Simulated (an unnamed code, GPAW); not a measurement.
# Accuracy in the optics of HfTeSe (model structure)

Aim: to see which settings the spectrum of HfTeSe (model structure) depends on. The structure is a model built here, which may or may not match a known phase. The cell is first relaxed with the unnamed code.

Program: GPAW 26.7.0. Level of theory: DFT, LDA, plane-wave PAW (GPAW data sets), scalar-relativistic, RPA, optical limit. Results are calculated unless marked as measured.

### 1. The starting structure

The cell holds 3 atoms: 1 Hf, 1 Te and 1 Se. Cell: a = 3.939 Å, b = 3.939 Å, c = 30.282 Å, α = 90.0°, β = 90.0°, γ = 120.0°. All S replaced by Se in a single layer of HfTeS. Vacuum lies along c. The height across the vacuum is the one that the program set for its solve, not the one typed.

### 2. Relaxation

Spectra hang on bond lengths, so the cell is first brought to its minimum.

This step: DFT, LDA, plane-wave PAW, default files, scalar-relativistic, relaxation (unnamed code).

Contents of input.yaml:

```yaml
crystal:
  lattice:
    - [3.9386064228, 5.8e-09, 0.0]
    - [-1.9693032164, 3.4109332147, 0.0]
    - [0.0, 0.0, 19.13981469]
  atoms:
    - { symbol: Hf, position: [0.3333333333, 0.6666666667, 0.48404079] }
    - { symbol: Te, position: [0.0, 0.0, 0.58467219] }
    - { symbol: Se, position: [0.6666666667, 0.3333333333, 0.41532781] }
  periodic: [true, true, false]
kpoints:
  mp_grid: { grid: [7, 7, 1] }
scf:
  occupations: { method: fermi_dirac, width: 0.05 }
hamiltonian:
  xc: lda
output:
  forces: true
  stress: true
  write_density: true
  write_potential: true
  elf: true
  volumetric_format: npy
relax:
  f_tol: 0.02
  max_steps: 50
  cell: {}
```

Launch:

```sh
dft run input.yaml --threads 1 --pin off --max-ram 4096MiB --backend cpu --events-out ev --progress --plain --runs-dir out
```

Numbers of over 12 decimals in the logs are rounded to 6 here.

Log:

```text
[...]
F+E_penalty+E_count = -27690.32011605 eV   max|allowed force component| = 8.799e-3 eV/Å   (the final SCF, on the basis selected at the relaxed cell)
  cell:  # Å, volume = 369.7334 Å³
    - [3.754772, 5.516655027794066e-9, 0]
    - [-1.877386, 3.251728, 0]
    - [0, 0, 30.282440]
  atoms:
    - { symbol: Hf, position: [0.333333, 0.666667, 0.308402] }
    - { symbol: Te, position: [0, 0, 0.369642] }
    - { symbol: Se, position: [0.666667, 0.333333, 0.259935] }
[key lines of the parts left out:]
SCF converged after 7 iterations
Free energy (F): -27690.320116 eV
Fermi energy:    -5.031195 eV
P = ½ c Tr σ = 0.0349 N/m
```

Wall time 54 s (1 thread of Arm Neoverse V2, shared host); peak memory 0.54 GiB.

With the open boundary the program solves in a cell lengthened to 30.3 Å along the normal; volumes below are of that cell.

Step by step:

| step | energy less that of the first step (eV) | largest force component (eV/Å) | volume (Å³) |
| --- | --- | --- | --- |
| 1 | 0.0000 | 1.2728 | 406.82 |
| 2 | -0.1101 | 1.3398 | 380.10 |
| 3 | -0.2045 | 0.3459 | 370.94 |
| 4 | -0.2128 | 0.0667 | 370.13 |
| 5 | -0.2133 | 0.0085 | 369.73 |
| 6* | -0.2118 | 0.0088 | 369.73 |

Relaxation steps marked * repeat the geometry before them on a plane-wave basis chosen anew for their cell, so energy and pressure can jump there.

The run keeps the 6 symmetry operations that it works with, so distortions that break them were not tested.

```
cell as run  before  after  change
      a (Å)   3.939  3.755  -4.7 %
      b (Å)   3.939  3.755  -4.7 %
```

The atoms that moved most (Å, along periodic axes as changes of fractional coordinates times the final cell, across vacuum about the mean position):

| atom | dx | dy | dz | length |
| --- | --- | --- | --- | --- |
| Se3 | 0.000 | 0.000 | -0.078 | 0.078 |
| Hf1 | 0.000 | 0.000 | 0.075 | 0.075 |

The relaxed structure:

```
Hf Te Se
1.0
     3.75477    0.00000    0.00000
    -1.87739    3.25173    0.00000
     0.00000    0.00000   30.28244
Hf Te Se
1 1 1
Direct
  0.33333 0.66667 0.30840
  0.00000 0.00000 0.36964
  0.66667 0.33333 0.25993
```

The relaxation ends with a largest force component of 0.0088 eV/Å.

### 3. Ground state

The self-consistent density comes first; it also tells whether there is a gap, which decides the occupations and the need for a Drude term.

This step: DFT, LDA, plane-wave PAW (GPAW data sets), scalar-relativistic, ground state (GPAW 26.7.0).

The cell differs from the one that the last finished run ended in (c 30.282 → 19.140 Å).

Contents of gs.py:

```python
from ase import Atoms
from ase.dft.bandgap import bandgap
from gpaw import GPAW, PW, FermiDirac

atoms = Atoms(['Hf', 'Te', 'Se'],
              cell=[[3.754772144926, 0.000000005492, 0.000000000000],
                    [-1.877386077219, 3.251728060182, 0.000000000000],
                    [0.000000000000, 0.000000000000, 19.139814690000]],
              scaled_positions=[[0.333333333333, 0.666666666667, 0.489895662100],
                                [0.000000000000, 0.000000000000, 0.586787797300],
                                [0.666666666667, 0.333333333333, 0.413212202700]],
              pbc=[True, True, False])
atoms.calc = GPAW(mode=PW(500), xc='LDA', kpts={'size': (7, 7, 1), 'gamma': True},
                  occupations=FermiDirac(0.05), maxiter=150, txt='gs.txt')
print('energy (eV)', atoms.get_potential_energy())
print('Fermi level (eV)', atoms.calc.get_fermi_level())
print('valence electrons', atoms.calc.get_number_of_electrons())
print('gap (eV)', bandgap(atoms.calc, output=None)[0])
print('direct gap (eV)', bandgap(atoms.calc, direct=True, output=None)[0])
atoms.calc.write('gs.gpw')
```

Launch:

```sh
OMP_NUM_THREADS=1 python gs.py
```

Log:

```text
__  _  _
 | _ |_)|_||  |
 |__||  | ||/\| - 26.7.0

Versions:
  Python: 3.12.14
  ASE:    3.29.0
  Numpy:  2.5.5
  Scipy:  1.18.1
  Libxc:  7.0.0

Input parameters:
  mode=PW(ecut=500.0),
  kpts=MonkhorstPack(size=(7, 7, 1), gamma=True),
  maxiter=150,
  occupations=Occupations(name='fermi-dirac', width=0.05, fixmagmom=False),
  xc=XC(name='LDA')

Diagonalizing LCAO Hamiltonian
Converting LCAO to pw mode

       Te
[...]
|          0 |       -63.613 |     2.000 |
|        ... |               |           |
|          2 |       -32.429 |     2.000 |
|          3 |       -32.429 |     2.000 |
[...]
|         17 |         3.569 |     0.000 |
|         18 |         3.639 |     0.000 |

No gap
No difference between direct/indirect transitions
vacuum-level: 3.970  # V

--- standard output ---
energy (eV) -19.394357
Fermi level (eV) -1.068534
valence electrons 24.0
gap (eV) 0.0
direct gap (eV) 0.0
[key lines of the parts left out:]
Converged in 15 steps
Free energy:     -19.398423
dipole moment: (-9.272236, -13.240030, -0.001527)  # |e|*Ang
```

Read-outs, printed or worked out from the files:

```
energy       : -19.39 eV
Fermi energy : -1.069 eV
electrons    : 24
```

There are states at the Fermi level within the smearing, so the occupations stay smeared and the carriers get a Drude term.

### 4. Bands for the response

The response needs many more empty bands than the density does.

This step: DFT, LDA, plane-wave PAW (GPAW data sets), scalar-relativistic, bands at fixed density (GPAW 26.7.0).

Contents of nscf.py:

```python
from ase.dft.bandgap import bandgap
from gpaw import GPAW, FermiDirac

calc = GPAW('gs.gpw').fixed_density(kpts={'size': (24, 24, 1), 'gamma': True}, nbands=57, convergence={'bands': 51},
                                    occupations=FermiDirac(0.05), txt='nscf.txt')
print('gap (eV)', bandgap(calc, output=None)[0])
print('direct gap (eV)', bandgap(calc, direct=True, output=None)[0])
print('top band over the Fermi level (eV)', min(calc.get_eigenvalues(kpt=k)[50] for k in range(len(calc.get_ibz_k_points()))) - calc.get_fermi_level())
calc.write('full.gpw', mode='all')
```

Launch:

```sh
OMP_NUM_THREADS=1 python nscf.py
```

Log:

```text
Diagonalizing LCAO Hamiltonian
Converting LCAO to pw mode
convergence criteria:
- Maximum integral of absolute [eigenst]ate change: 4e-08 eV^2 / valence electron
maximum number of iterations: 150

SCF iterations
|iter     |      energy | eigst |  dens |
|iter:   1||             | +3.56 |       |
|iter:   2||             | +2.16 |       |
|iter:   3||             | +1.22 |       |
[...]
|iter:  14||             | -6.82 |       |
|iter:  15||             | -7.23 |       |
|iter:  16||             | -7.65c|       |
SCF steps: 16
  __  _  _
 | _ |_)|_||  |
 |__||  | ||/\| - 26.7.0

Versions:
  Python: 3.12.14
  ASE:    3.29.0
  Numpy:  2.5.5
  Scipy:  1.18.1
  Libxc:  7.0.0

Input parameters:
  mode=PW(ecut=500.0),
  convergence={'bands': 51},
  gpts=array([ 20,  20, 100]),
  kpts=MonkhorstPack(size=(24, 24, 1), gamma=True),
  maxiter=150,
  nbands=57,
  occupations=Occupations(name='fermi-dirac', width=0.05, fixmagmom=False),
  parallel={},
  xc=XC(name='LDA')

--- standard output ---
gap (eV) 0.0
direct gap (eV) 0.0
top band over the Fermi level (eV) 17.160881
```

### 5. Dielectric function, RPA

Transitions between filled and empty bands, summed over the zone, give the optical response, so mesh, band count and broadening shape it.

The induced potential is part of this response.

This step: DFT, LDA, plane-wave PAW (GPAW data sets), scalar-relativistic, RPA, optical limit (GPAW 26.7.0).

Contents of df.py:

```python
from gpaw.response.df import DielectricFunction

df = DielectricFunction('full.gpw', frequencies={'type': 'nonlinear', 'domega0': 0.03, 'omega2': 8},
                        ecut=30,
                        eta=0.05,
                        nbands=51,
                        truncation='2D',
                        rate=0.05,
                        txt='df.txt')
for direction in ['x', 'z']:
    df.get_polarizability(xc='RPA', direction=direction, filename=f'df_{direction}.csv')
```

Launch:

```sh
OMP_NUM_THREADS=1 python df.py
```

Log:

```text
Using integrator: PointIntegrator
NonLinearFrequencyDescriptor(from 0.000 to 81.948 eV, 522 points)
Nonperiodic BCs:  [False False  True]
Using integrator: PointIntegrator
NonLinearFrequencyDescriptor(from 0.000 to 81.948 eV, 522 points)
Nonperiodic BCs:  [False False  True]
Using integrator: PointIntegrator

Calculating chi0 body with:
    Ground state adapter containing:
    Number of spins: 1
    Number of kpoints: 576
    Number of irreducible kpoints: 61
    Number of completely occupied states: 10
    Number of partially occupied states: 13

[...]
Integral kind: spectral function wings

Calculating drude chi0 with:
    Number of frequency points:522
    Plasma frequency decay rate: 0.05 eV

    Ground state adapter containing:
    Number of spins: 1
    Number of kpoints: 576
    Number of irreducible kpoints: 61
    Number of completely occupied states: 10
    Number of partially occupied states: 13

Symmetries of q_c:
    Direct symmetries (Uq -> q): 6
    Indirect symmetries (TUq -> q): 6
In total 12 allowed symmetries.

61 groups of equivalent kpoints. 89.409722% reduction.

Integral kind: intraband
Plasma frequency:
[[1.22-0.j 0.  +0.j 0.  +0.j]
 [0.  +0.j 1.22-0.j 0.  +0.j]
 [0.  +0.j 0.  +0.j 0.  -0.j]]
```

The absorbance of the free sheet, E ∥ x has structure finer than the step of the table below, so its rows give means over 0.5 eV, whole bins alone (the curve runs from 0.305 to 17.1 eV). Peaks (eV: height): 1.38: 17.4, 1.95: 5.22, 4.89: 14.7, 5.97: 18.8, 7.61: 12.7.

Sum at mesh points, not converged in k. Table of absorbance of the free sheet, E ∥ x by photon energy; means over each step:

photon energy (eV), absorbance of the free sheet, E ∥ x (%) and a bar from the least value:
```
      1.0        7.1 #########
      1.5        9.6 ################
      2.0        4.0 ##
      2.5        3.1 
      3.0        4.3 ###
      3.5        5.7 ######
      4.0        6.7 #########
      4.5        7.2 ##########
      5.0       12.6 #######################
      5.5       10.7 ##################
      6.0       15.7 ##############################
      6.5       14.3 ###########################
      7.0       11.7 #####################
      7.5       11.6 ####################
      8.0       10.4 #################
      8.5        8.8 ##############
      9.0        8.5 #############
      9.5        7.3 ##########
     10.0        6.8 #########
     10.5        5.5 ######
     11.0        5.6 ######
     11.5        5.5 ######
     12.0        6.1 #######
     12.5        5.2 #####
     13.0        5.4 ######
     13.5        5.9 #######
     14.0        4.8 ####
     14.5        4.0 ##
     15.0        3.7 #
     15.5        3.7 #
     16.0        4.0 ##
     16.5        3.5 #
```

### 6. Carrier damping, 0.01 eV

The carriers' scattering rate is a typed number in the Drude term.

Changes to df.py since step 5:

```diff
@@ -7,5 +7,5 @@
                         truncation='2D',
-                        rate=0.05,
+                        rate=0.01,
                         txt='df.txt')
-for direction in ['x', 'z']:
+for direction in ['x']:
     df.get_polarizability(xc='RPA', direction=direction, filename=f'df_{direction}.csv')
```

Launch:

```sh
OMP_NUM_THREADS=1 python df.py
```

Log:

```text
Using integrator: PointIntegrator
NonLinearFrequencyDescriptor(from 0.000 to 81.948 eV, 522 points)
Nonperiodic BCs:  [False False  True]
Using integrator: PointIntegrator
NonLinearFrequencyDescriptor(from 0.000 to 81.948 eV, 522 points)
Nonperiodic BCs:  [False False  True]
Using integrator: PointIntegrator

Calculating chi0 body with:
    Ground state adapter containing:
    Number of spins: 1
    Number of kpoints: 576
    Number of irreducible kpoints: 61
    Number of completely occupied states: 10
    Number of partially occupied states: 13

[...]
Integral kind: spectral function wings

Calculating drude chi0 with:
    Number of frequency points:522
    Plasma frequency decay rate: 0.01 eV

    Ground state adapter containing:
    Number of spins: 1
    Number of kpoints: 576
    Number of irreducible kpoints: 61
    Number of completely occupied states: 10
    Number of partially occupied states: 13

Symmetries of q_c:
    Direct symmetries (Uq -> q): 6
    Indirect symmetries (TUq -> q): 6
In total 12 allowed symmetries.

61 groups of equivalent kpoints. 89.409722% reduction.

Integral kind: intraband
Plasma frequency:
[[1.22-0.j 0.  +0.j 0.  +0.j]
 [0.  +0.j 1.22-0.j 0.  +0.j]
 [0.  +0.j 0.  +0.j 0.  -0.j]]
```

The absorbance of the free sheet has structure finer than the step of the table below, so its rows give means over 0.5 eV, whole bins alone (the curve runs from 0.305 to 17.1 eV). Peaks (eV: height): base run 1.38: 17.4, 1.95: 5.22, 4.89: 14.7, 5.97: 18.8, 7.61: 12.7; carrier damping, 0.01 eV 1.38: 17.4, 1.95: 5.19, 4.89: 14.7, 5.97: 18.8, 7.61: 12.7.

The runs together. Table of absorbance of the free sheet by photon energy; means over each step:

```
photon energy (eV)  base run (%)  carrier damping, 0.01 eV (%)
               1.0          7.06                          6.95
               1.5          9.61                          9.56
               2.0          3.96                          3.94
               2.5          3.10                          3.08
               3.0          4.29                          4.28
               3.5          5.69                          5.68
               4.0          6.71                          6.71
               4.5          7.23                          7.23
               5.0          12.6                          12.6
               5.5          10.7                          10.7
               6.0          15.7                          15.7
               6.5          14.3                          14.3
               7.0          11.7                          11.7
               7.5          11.6                          11.6
               8.0          10.4                          10.4
               8.5          8.83                          8.83
               9.0          8.52                          8.52
               9.5          7.26                          7.26
              10.0          6.80                          6.80
              10.5          5.47                          5.47
              11.0          5.55                          5.55
              11.5          5.48                          5.48
              12.0          6.06                          6.06
              12.5          5.19                          5.19
              13.0          5.43                          5.43
              13.5          5.95                          5.95
              14.0          4.77                          4.77
              14.5          3.99                          3.99
              15.0          3.72                          3.71
              15.5          3.72                          3.72
              16.0          3.97                          3.97
              16.5          3.52                          3.52
```

### 7. Tetrahedron sum

Tetrahedron integration interpolates energies linearly between mesh points.

Changes to df.py since step 6:

```diff
@@ -7,3 +7,4 @@
                         truncation='2D',
-                        rate=0.01,
+                        integrationmode='tetrahedron integration',
+                        rate=0.05,
                         txt='df.txt')
```

Launch:

```sh
OMP_NUM_THREADS=1 python df.py
```

Log:

```text
Using integrator: TetrahedronIntegrator
NonLinearFrequencyDescriptor(from 0.000 to 81.948 eV, 522 points)
Nonperiodic BCs:  [False False  True]
Using integrator: TetrahedronIntegrator
NonLinearFrequencyDescriptor(from 0.000 to 81.948 eV, 522 points)
Nonperiodic BCs:  [False False  True]
Using integrator: TetrahedronIntegrator

Calculating chi0 body with:
    Ground state adapter containing:
    Number of spins: 1
    Number of kpoints: 576
    Number of irreducible kpoints: 61
    Number of completely occupied states: 10
    Number of partially occupied states: 13

[...]
In total 12 allowed symmetries.

61 groups of equivalent kpoints. 89.409722% reduction.

Calculating drude chi0 with:
    Number of frequency points:522
    Plasma frequency decay rate: 0.05 eV

    Ground state adapter containing:
    Number of spins: 1
    Number of kpoints: 576
    Number of irreducible kpoints: 61
    Number of completely occupied states: 10
    Number of partially occupied states: 13

Symmetries of q_c:
    Direct symmetries (Uq -> q): 6
    Indirect symmetries (TUq -> q): 6
In total 12 allowed symmetries.

61 groups of equivalent kpoints. 89.409722% reduction.

Plasma frequency:
[[1.38-0.j 0.  +0.j 0.  +0.j]
 [0.  +0.j 1.38+0.j 0.  -0.j]
 [0.  +0.j 0.  +0.j 0.  +0.j]]
```

The tetrahedron sum gives smoother curves; where it departs from the point sum, at least one of the two isn't converged on this mesh.

The absorbance of the free sheet has structure finer than the step of the table below, so its rows give means over 0.5 eV, whole bins alone (the curve runs from 0.305 to 17.1 eV). Peaks (eV: height): base run 1.38: 17.4, 1.95: 5.22, 4.89: 14.7, 5.97: 18.8, 7.61: 12.7; tetrahedron sum 1.35: 15.2, 4.89: 14.5, 5.97: 21.6.

The runs together. The absorbance of the free sheet by photon energy; means over each step:

| photon energy (eV) | base run (%) | tetrahedron sum (%) |
| --- | --- | --- |
| 1.0 | 7.06 | 3.10 |
| 1.5 | 9.61 | 10.0 |
| 2.0 | 3.96 | 4.19 |
| 2.5 | 3.10 | 3.45 |
| 3.0 | 4.29 | 4.20 |
| 3.5 | 5.69 | 5.55 |
| 4.0 | 6.71 | 6.64 |
| 4.5 | 7.23 | 7.81 |
| 5.0 | 12.6 | 12.5 |
| 5.5 | 10.7 | 11.3 |
| 6.0 | 15.7 | 16.6 |
| 6.5 | 14.3 | 13.8 |
| 7.0 | 11.7 | 11.3 |
| 7.5 | 11.6 | 11.1 |
| 8.0 | 10.4 | 10.00 |
| 8.5 | 8.83 | 8.69 |
| 9.0 | 8.52 | 8.45 |
| 9.5 | 7.26 | 7.31 |
| 10.0 | 6.80 | 7.05 |
| 10.5 | 5.47 | 5.41 |
| 11.0 | 5.55 | 5.57 |
| 11.5 | 5.48 | 5.43 |
| 12.0 | 6.06 | 6.07 |
| 12.5 | 5.19 | 5.28 |
| 13.0 | 5.43 | 5.49 |
| 13.5 | 5.95 | 6.01 |
| 14.0 | 4.77 | 4.93 |
| 14.5 | 3.99 | 3.96 |
| 15.0 | 3.72 | 3.84 |
| 15.5 | 3.72 | 3.81 |
| 16.0 | 3.97 | 4.03 |
| 16.5 | 3.52 | 3.62 |

(Part 1 of 2 ends here.)

[Machine, clock and banner lines and Python warnings are left out of the logs.]

[Logs are printed without paths, hosts, clocks, repeated set-up lines and the standing remarks that a program may print on its own settings, such as how far it seeks lower states.]

[Hosts, paths, dates, database ids (printed as entryN), source tags and the programs' standing remarks are cut or masked in the printed files.]
